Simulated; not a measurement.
**GaP (F-43m): thermal expansion from first principles**

Aim: the lattice, expansion, heat capacity and bulk modulus of GaP as it warms.

Measurements to reproduce:
- volume expansion coefficient 15.9 1e-6/K, heat capacity C_P per formula unit 44.2 J/mol/K and bulk modulus 88.7 GPa near room temperature (given in “High-Throughput Prediction of Finite-Temperature Properties using the Quasi-Harmonic Approximation”, 2016, arXiv:1603.06924)

Program: an electronic-structure code. Level of theory: DFT LDA, scalar-relativistic, plane waves, PAW. Results are calculated unless marked as measured.

### 1. The starting structure

It takes space group F-43m (No. 216, cubic). The conventional cell has a = 5.451 Å, b = 5.451 Å, c = 5.451 Å, α = 90.00°, β = 90.00°, γ = 90.00°. Ga has 4 P at 2.36 Å nearest. Nearest to P lie 4 Ga at 2.36 Å. Farther neighbours are not listed.

### 2. A first coarse run

Before spending time, one coarse run tells the gap and the pressure of the starting cell.

The input, input.yaml:

```yaml
crystal:
  lattice:
    - [0.0, 2.72525, 2.72525]
    - [2.72525, 0.0, 2.72525]
    - [2.72525, 2.72525, 0.0]
  atoms:
    - { symbol: Ga, position: [0.0, 0.0, 0.0] }
    - { symbol: P, position: [0.25, 0.25, 0.25] }
kpoints:
  mp_grid: { grid: [6, 6, 6] }
hamiltonian:
  xc: lda
scf:
  occupations: { method: gaussian, width: 0.1 }
output:
  forces: true
  stress: true
  eigenvalues: true
```

The run is started by

```console
dft run input.yaml --threads 4 --pin off --max-ram 16384MiB --backend cpu --events-out ev --progress --plain --runs-dir out
```

Numbers of over 12 decimals in the logs are rounded to 6 here.

The log of the run:

```text
Engine: dft, x86_64-unknown-linux-gnu
Pseudopotentials: kind: paw
Pseudopotential: Ga, paw, valence charge 13, recommended cutoff 420 eV (normal), Ga.paw
Pseudopotential: P, paw, valence charge 5, recommended cutoff 420 eV (normal), P.paw
Functional definition: SPW92
  exchange = slater_x
  correlation = pw_c
Crystal: 2 atoms, lattice volume = 40.481 Å³
Basis set: ecut = 420 eV, 749 PW (Γ)
Bands: 13, of which v1, the nominal top of the filled ones, is band 9 counted from 1 (8 counted from 0)
Symmetry: 24 space group operations
Space group: F-43m (ITA 216), of the structure as read, at distance tolerance 3.4e-5 Å
k-points: 16 of 216 (time reversal used)
Non-local potential: Ga, projectors of the file, l = 0: 2, l = 1: 2, l = 2: 3, l = 3: 1
Non-local potential: P, projectors of the file, l = 0: 2, l = 1: 2, l = 2: 2
PAW form: soft (Blöchl's): semilocal exchange-correlation on the pseudo side does not see the compensation charge
PAW frozen core: Ga, regenerated for the run's functional, and the local potential with it (the file was generated under x = pbe(κ = 0.804, μ = 0.219515), c = pbe(β = 0.066725))
PAW frozen core: P, regenerated for the run's functional, and the local potential with it (the file was generated under x = pbe(κ = 0.804, μ = 0.219515), c = pbe(β = 0.066725))
PAW one-centre angular grid: Ga, 590 points (default); XC on 64 Gauss nodes
PAW one-centre angular grid: P, 110 points (default); XC on 64 Gauss nodes
Initial density: superposition of atomic densities (neutral atoms: chi_scale 0, normalization atom), corrected by the library's trained network
Initial wavefunctions: pseudopotential atomic-orbital guess
Functional: x = slater, c = lda
SCF iter   1: F=—  HF=-4433.744235 eV  |F-HF|=—  |Δ(HF+E_count)|=         —  Δρ=6.00e-3  dr2=1.48e-2  ethr=1.77e-3  ⟨swp⟩=6.1  Hψ=1344  notcnv=0
preconditioner: auto → none  [insulator: Δε(μ)=1.435 eV  Ē_g=15.498 eV  σ=0.100 eV  W_gap=1.00  n_scr=14 (ndim 8)  ℏωp=24.8 eV  f_vac=0.011  D(μ)=0.00/eV (n_scr^D=0)  ε∞_Penn≈3.6]
SCF iter   2: F=—  HF=-4433.739062 eV  |F-HF|=—  |Δ(HF+E_count)|=   5.17e-3  Δρ=2.96e-3  dr2=1.56e-3  ethr=8.21e-5  ⟨swp⟩=1.9  Hψ=376  notcnv=0
SCF iter   3: F=—  HF=-4433.738651 eV  |F-HF|=—  |Δ(HF+E_count)|=   4.11e-4  Δρ=9.40e-4  dr2=2.74e-4  ethr=8.64e-6  ⟨swp⟩=2.0  Hψ=359  notcnv=0
SCF iter   4: F=—  HF=-4433.738550 eV  |F-HF|=—  |Δ(HF+E_count)|=   1.01e-4  Δρ=3.47e-4  dr2=2.23e-5  ethr=1.52e-6  ⟨swp⟩=2.0  Hψ=350  notcnv=0
SCF iter   5: F=—  HF=-4433.738545 eV  |F-HF|=—  |Δ(HF+E_count)|=   4.55e-6  Δρ=1.85e-5  dr2=9.79e-8  ethr=1.24e-7  ⟨swp⟩=2.9  Hψ=362  notcnv=0
SCF iter   6: F=-4433.738545 eV  HF=-4433.738545 eV  |F-HF|=4.29e-9  |Δ(HF+E_count)|=   8.70e-9  Δρ=3.70e-6  dr2=6.63e-9  ethr=5.44e-10  ⟨swp⟩=4.4  Hψ=1121  notcnv=0
SCF 1 converged in 6 iterations: F = -4433.738545 eV  dr2 = 6.63e-9
  greatest PAW one-centre occupation: 0.994 electrons in one spin orbital (limit 2), on the Ga atom at site 0 (counted from 0), in its partial waves of l = 2
SCF converged after 6 iterations
Free energy (F): -4433.738545 eV
Harris-Foulkes:  -4433.738545 eV  (|F-HF|=4.29e-9)
Internal energy: -4433.738545 eV  (E = F + TS)
E sigma→0 (E₀):  -4433.738545 eV
Fermi energy:    7.591949 eV
--- Per-component energies (eV) ---
  E_band       = -64.404390
  E_kinetic    = 186.696888
  E_local      = -2206.027516  (includes V_loc(G=0)·N_el)
  E_nonlocal   = 462.041098
  E_hartree    = 1017.480605
  E_xc         = -130.094121
  E_vxc        = -119.631435  (∫ρ·V_xc dr)
  E_paw        = -2453.036271  (= ΣΔE_a)
  E_vpaw       = -422.446254  (= ΣTr[D̂ρ^β])
  E_aug_tail   = -0.000117  (compensation charges beyond the density's cutoff)
  E_ewald      = -1312.644944
  E_core_change = 1.845831  (= ΣΔE_core)
  E_smearing   = -0.000000  (= −TS)
  E_closure    = 0.000000  (closes the sum)
  Σ components = -4433.738545   (vs F -4433.738545, Δ=0.00e0)
--- Forces (eV/Å), atoms counted from 1 ---
  atom   1  Ga     0.00000000    -0.00000000     0.00000000
  atom   2  P     -0.00000000     0.00000000     0.00000000
  max |Σ_I F_I| component: 9.25e-17 eV/Å
--- Stress (GPa, compression-positive) ---
       -2.730405       0.000000      -0.000000
       -0.000000      -2.730405       0.000000
        0.000000       0.000000      -2.730405
  P = ⅓ Tr σ = -2.7304 GPa (-27.304 kbar)
--- Band table (eV; the first three rows and the last of 16) ---
  k-point 0: bands = [... 5 lower, -5.6732, 6.8480, 6.8480, 6.8480, 8.4543, 10.6292, 10.6292, 10.6292]
  k-point 1: bands = [... 5 lower, -5.3172, 4.4042, 6.4703, 6.4703, 9.0909, 11.1818, 11.1818, 11.7258]
  k-point 2: bands = [... 5 lower, -4.3650, 1.5694, 5.9296, 5.9296, 8.5719, 11.5617, 11.5617, 14.2503]
  k-point 15: bands = [... 5 lower, -2.6005, 0.1418, 3.4274, 3.5340, 10.1911, 10.3705, 14.2598, 14.2846]
```

Run time: 1.5 s. Hardware: 4 threads of Intel Xeon Platinum 8375C at 2.90GHz (Ice Lake), shared host; peak memory 0.34 GiB; 2.1 s of CPU time.

Numbers from this step:

| Property | Result |
| --- | --- |
| pressure | -2.730 GPa |
| gap on the k-mesh | 1.491 eV |
| volume per atom | 20.24 Å³ |

The start is under -2.7 GPa at this level and looks like an insulator or semiconductor on this mesh.

### 3. Relaxation

The vibrations must be taken about the equilibrium of this functional, not about the starting cell, so the structure is relaxed.

input.yaml, the sections that differ from step 2:

```yaml
kpoints:
  mp_grid: { grid: [8, 8, 8] }
scf:
  occupations: { method: gaussian, width: 0.02 }
relax:
  adjacent_minimum: "off"
  f_tol: 0.005
  max_steps: 80
  cell: { stress_tol: 0.05 }
# crystal, hamiltonian, output: as in step 2
```

The log of the run:

```text
[...]
Crystal: 2 atoms, lattice volume = 40.481 Å³
Basis set: ecut = 420 eV, 749 PW (Γ)
Bands: 13, of which v1, the nominal top of the filled ones, is band 9 counted from 1 (8 counted from 0)
Symmetry: 24 space group operations
[...]
k-points: 29 of 512 (time reversal used)
[...]
SCF iter   1: F=—  HF=-4433.760303 eV  |F-HF|=—  |Δ(HF+E_count)|=         —  Δρ=6.34e-3  dr2=1.69e-2  ethr=1.77e-3  ⟨swp⟩=6.5  Hψ=2585  notcnv=0
[...]
SCF iter   6: F=-4433.754006 eV  HF=-4433.754006 eV  |F-HF|=6.82e-9  |Δ(HF+E_count)|=   1.45e-8  Δρ=4.09e-6  dr2=8.70e-9  ethr=5.56e-10  ⟨swp⟩=6.8  Hψ=1879  notcnv=0
SCF 1 converged in 6 iterations: F = -4433.754006 eV  dr2 = 8.70e-9
[...]
relax step   1: F+E_penalty+E_count = -4433.75400642 eV  Δ(F+E_penalty+E_count) = +0.000e0 eV  max|allowed force component| = 2.776e-16 eV/Å  Δτ_max = 0.0000 Å  P = -2.749 GPa  Ω = 40.481 Å³  (6 SCF iters, dr2 threshold 1.00e-7 eV, accepted)
Crystal: 2 atoms, lattice volume = 39.560 Å³
[...]
iter 1 solved again at ethr=4.96e-6 eV; its pass at ethr=3.10e-3 eV (dr2=8.93e-4 eV) is discarded
[...]
SCF iter   5: F=-4433.764752 eV  HF=-4433.764752 eV  |F-HF|=2.96e-9  |Δ(HF+E_count)|=   3.75e-7  Δρ=1.51e-5  dr2=5.05e-8  ethr=1.11e-9  ⟨swp⟩=7.0  Hψ=2039  notcnv=0
SCF 2 converged in 5 iterations: F = -4433.764752 eV  dr2 = 5.05e-8
relax step   2: F+E_penalty+E_count = -4433.76475210 eV  Δ(F+E_penalty+E_count) = -1.075e-2 eV  max|allowed force component| = 6.939e-17 eV/Å  Δτ_max = 0.0000 Å  P = -0.861 GPa  Ω = 39.560 Å³  energy of the carried Pulay correction = +2.548e-4 eV  (5 SCF iters, dr2 threshold 2.00e-7 eV, accepted)
Crystal: 2 atoms, lattice volume = 39.154 Å³
[...]
SCF iter   4: F=-4433.765902 eV  HF=-4433.765902 eV  |F-HF|=2.11e-7  |Δ(HF+E_count)|=   7.79e-7  Δρ=2.39e-5  dr2=1.15e-7  ethr=1.11e-9  ⟨swp⟩=5.0  Hψ=2210  notcnv=0
SCF 3 converged in 4 iterations: F = -4433.765902 eV  dr2 = 1.15e-7
relax step   3: F+E_penalty+E_count = -4433.76590202 eV  Δ(F+E_penalty+E_count) = -1.150e-3 eV  max|allowed force component| = 5.089e-17 eV/Å  Δτ_max = 0.0000 Å  P = +0.052 GPa  Ω = 39.154 Å³  energy of the carried Pulay correction = +3.690e-4 eV  (4 SCF iters, dr2 threshold 2.00e-7 eV, accepted)
[...]
relax step   4: F+E_penalty+E_count = -4433.76589950 eV  Δ(F+E_penalty+E_count) = +2.513e-6 eV  max|allowed force component| = 8.789e-17 eV/Å  Δτ_max = 0.0000 Å  P = +0.001 GPa  Ω = 39.176 Å³  energy of the carried Pulay correction = +3.628e-4 eV  (4 SCF iters, dr2 threshold 6.71e-9 eV, accepted)
[...]
SCF iter   1: F=—  HF=-4433.765546 eV  |F-HF|=—  |Δ(HF+E_count)|=         —  Δρ=3.96e-5  dr2=1.18e-7  ethr=1.45e-6  ⟨swp⟩=3.0  Hψ=3473  notcnv=0
eigensolver tolerance schedule: the retry pair's looser diagonalisation over-reported the residual by 2213.54 of it (diagonalisation noise at an unbounded share of the residual, at the tolerance the schedule requests for it); recorded, not acted on — ethr = c·dr2/N_el stays at c = 1.0e-1
[...]
SCF iter   2: F=—  HF=-4433.765545 eV  |F-HF|=—  |Δ(HF+E_count)|=   1.34e-6  Δρ=2.55e-5  dr2=7.83e-8  ethr=6.53e-10  ⟨swp⟩=2.8  Hψ=697  notcnv=0
[...]
SCF iter   5: F=-4433.765545 eV  HF=-4433.765545 eV  |F-HF|=5.46e-12  |Δ(HF+E_count)|=  2.18e-11  Δρ=2.94e-7  dr2=7.24e-12  ethr=1.00e-12  ⟨swp⟩=7.3  Hψ=2056  notcnv=0
SCF 5 converged in 5 iterations: F = -4433.765545 eV  dr2 = 7.24e-12
relax step   5: F+E_penalty+E_count = -4433.76554488 eV  Δ(F+E_penalty+E_count) = +3.546e-4 eV  max|allowed force component| = 6.939e-17 eV/Å  Δτ_max = 0.0000 Å  P = -0.005 GPa  Ω = 39.176 Å³  stress off target by 4.62e-3 GPa  SCF on the basis re-selected at this cell (its energy is not comparable with the rows above)  (5 SCF iters)
basis re-selected at this cell: Δ(F+E_penalty+E_count) = +3.546e-4 eV, ΔP = -0.005 GPa vs the last step (what re-selecting the basis moved, of the pressure what is left beyond the Pulay correction that the steps carried, after the strain that the cell walked since its last selection, with what the two solves' SCF thresholds leave and, on support functions, any second-order correction that the steps lacked; it is no m [...]
SCF converged after 5 iterations
Free energy (F): -4433.765545 eV
[...]
Internal energy: -4433.765545 eV  (E = F + TS)
E sigma→0 (E₀):  -4433.765545 eV
Fermi energy:    7.976980 eV
[...]
--- Stress (GPa, compression-positive) ---
       -0.004617      -0.000000      -0.000000
       -0.000000      -0.004617       0.000000
       -0.000000       0.000000      -0.004617
  P = ⅓ Tr σ = -0.0046 GPa (-0.046 kbar)
--- Band table (eV; the first three rows and the last of 29) ---
  k-point 0: bands = [... 5 lower, -5.5087, 7.2617, 7.2617, 7.2617, 9.1426, 11.0386, 11.0386, 11.0386]
  k-point 1: bands = [... 5 lower, -5.2976, 5.5793, 7.0151, 7.0151, 9.7185, 11.4059, 11.4059, 11.6762]
  k-point 2: bands = [... 5 lower, -4.6974, 3.2512, 6.5579, 6.5579, 9.3632, 11.9249, 11.9249, 13.6086]
  k-point 28: bands = [... 5 lower, -2.2470, 0.4738, 3.4835, 3.6265, 11.8601, 12.1655, 13.2567, 13.3183]
--- Relaxed structure (4 steps of the walk, 4 accepted, 1 SCFs on fresh bases) ---
  F+E_penalty+E_count = -4433.76554488 eV   max|allowed force component| = 6.939e-17 eV/Å   (the final SCF, on the basis selected at the relaxed cell)
  cell:  # Å, volume = 39.1760 Å³
    - [0, 2.695650, 2.695650]
    - [2.695650, 0, 2.695650]
    - [2.695650, 2.695650, 0]
  atoms:
    - { symbol: Ga, position: [0, 0, 0] }
    - { symbol: P, position: [0.25, 0.25, 0.25] }
```

Wall time 2.9 s (4 threads); peak memory 0.4 GiB.

Relaxation path:

| step | energy less that of the first step (eV) | largest force component (eV/Å) | pressure (GPa) | volume (Å³) |
| --- | --- | --- | --- | --- |
| 1 | 0.0000 | 0.0000 | -2.75 | 40.48 |
| 2 | -0.0107 | 0.0000 | -0.86 | 39.56 |
| 3 | -0.0119 | 0.0000 | 0.05 | 39.15 |
| 4 | -0.0119 | 0.0000 | 0.00 | 39.18 |
| 5* | -0.0115 | 0.0000 | 0.00 | 39.18 |

Relaxation steps marked * repeat the geometry before them on a plane-wave basis chosen anew for their cell, so energy and pressure can jump there.

The run keeps the 24 symmetry operations that it works with, so distortions that break them were not tested.

| conventional cell, symmetrised | before | after | change |
| --- | --- | --- | --- |
| a (Å) | 5.451 | 5.391 | -1.1 % |
| b (Å) | 5.451 | 5.391 | -1.1 % |
| c (Å) | 5.451 | 5.391 | -1.1 % |
| volume (Å³/atom) | 20.24 | 19.59 | -3.2 % |

The relaxed structure:

```
Ga P
1.0
     0.00000    2.69565    2.69565
     2.69565    0.00000    2.69565
     2.69565    2.69565    0.00000
Ga P
1 1
Direct
  0.00000 0.00000 0.00000
  0.25000 0.25000 0.25000
```

This step gave:

* pressure: -0.004617 GPa
* gap on the k-mesh: 1.431 eV
* volume per atom: 19.59 Å³

The relaxation ends with a pressure of 0.00 GPa.

### 4. Relaxing to small residual forces and stress

The relaxation is repeated with tighter thresholds on force and stress, since phonons are sensitive to what is left; a change of mesh or smearing in the input moves the cell too.

input.yaml, the sections that differ from step 3:

```yaml
crystal:
  lattice:
    - [0.0, 2.6956500585, 2.6956500585]
    - [2.6956500585, 0.0, 2.6956500585]
    - [2.6956500585, 2.6956500585, 0.0]
  atoms:
    - { symbol: Ga, position: [0.0, 0.0, 0.0] }
    - { symbol: P, position: [0.25, 0.25, 0.25] }
scf:
  occupations: { method: fixed }
relax:
  adjacent_minimum: "off"
  f_tol: 0.001
  max_steps: 60
  cell: { stress_tol: 0.01 }
# kpoints, hamiltonian, output: as in step 3
```

The log of the run:

```text
[...]
Crystal: 2 atoms, lattice volume = 39.176 Å³
Basis set: ecut = 420 eV, 749 PW (Γ)
Bands: 13, of which v1, the nominal top of the filled ones, is band 9 counted from 1 (8 counted from 0)
Symmetry: 24 space group operations
[...]
k-points: 29 of 512 (time reversal used)
[...]
k-point 28: bands = [... 5 lower, -2.2470, 0.4738, 3.4835, 3.6265, 11.8601, 12.1655, 13.2567, 13.3183]
--- Relaxed structure (1 steps of the walk, 1 accepted, 1 SCFs on fresh bases) ---
[...]
cell:  # Å, volume = 39.1760 Å³
    - [0.0, 2.6956500585, 2.6956500585]
    - [2.6956500585, 0.0, 2.6956500585]
    - [2.6956500585, 2.6956500585, 0.0]
  atoms:
    - { symbol: Ga, position: [0.0, 0.0, 0.0] }
    - { symbol: P, position: [0.25, 0.25, 0.25] }
[key lines of the parts left out:]
SCF converged after 6 iterations
Free energy (F): -4433.765545 eV
Fermi energy:    7.261654 eV
P = ⅓ Tr σ = -0.0046 GPa (-0.046 kbar)
```

Run time: 0.9 s. Hardware: 4 threads; peak memory 0.39 GiB; 2.8 s of CPU time.

Little changed from the start: no atom moved by 0.005 Å and no cell edge by 0.1 %.

The residual pressure is -0.0046 GPa, small enough for phonons.

[end of part 1 of 4]

[Logs are printed without paths, hosts, clocks, repeated set-up lines and the standing remarks that a program may print on its own settings, such as how far it seeks lower states.]

[Hosts, paths, dates, database ids (printed as entryN), source tags and the programs' standing remarks are cut or masked in the printed files.]

[A step with changed settings may run another functional than the one named; its input shows which.]
